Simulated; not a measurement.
Records of electronic-structure calculations.

Quasi-harmonic thermodynamics of BeS (F-43m). It takes space group F-43m (No. 216, cubic). The conventional cell has a = 4.816 Å, b = 4.816 Å, c = 4.816 Å, α = 90.00°, β = 90.00°, γ = 90.00°. Be has 4 S at 2.09 Å nearest. Nearest to S lie 4 Be at 2.09 Å. Farther neighbours and most contacts between anions are not listed. The calculation used DFT PBE+D3(BJ), scalar-relativistic, plane waves, PAW, with cutoff 487.2 eV, 8×8×8 k-mesh, fixed occupations, highest temperature 800 K, 4×4×4 q-mesh in one of its runs. The settings of these figures are PBE+D3(BJ), 487.2 eV, k 8×8×8, q 4×4×4 and the volume expansion coefficient at 298 K is 17.82 1e-6/K. The C_P at 298 K is 17.93 J/mol-atom/K and the entropy at 298 K is 14.84 J/mol-atom/K. The isothermal bulk modulus at 298 K is 96.06 GPa, the Grüneisen parameter at 298 K is 0.8165 and the volume at 298 K is 14.14 Å³/atom. The principal linear expansion coefficients at 298 K are 5.941, 5.941, 5.941 1e-6/K. It took 4 runs, 2.4 min in all on 4 threads of Arm Neoverse V2, shared host (the runs of this entry). Near room temperature BeS expands by 17.8 × 10⁻⁶/K in volume by PBE+D3(BJ), with C_P = 17.9 J/(mol K) per mole of atoms and B_T = 96.1 GPa. C_P at room temperature is 72 % of the classical 3R an atom, so the stiffest modes are still partly frozen out. The database entry behind the starting cell differs from later determinations by our own check (0.1 to 0.3 % short, probably kX units). The program's warnings: phonon interpolation lacks quadrupole term and thermal expansion settings.

[Hosts, paths, dates, database ids (printed as entryN), source tags and the programs' standing remarks are cut or masked in the printed files.]

[A step with changed settings may run another functional than the one named; its input shows which.]
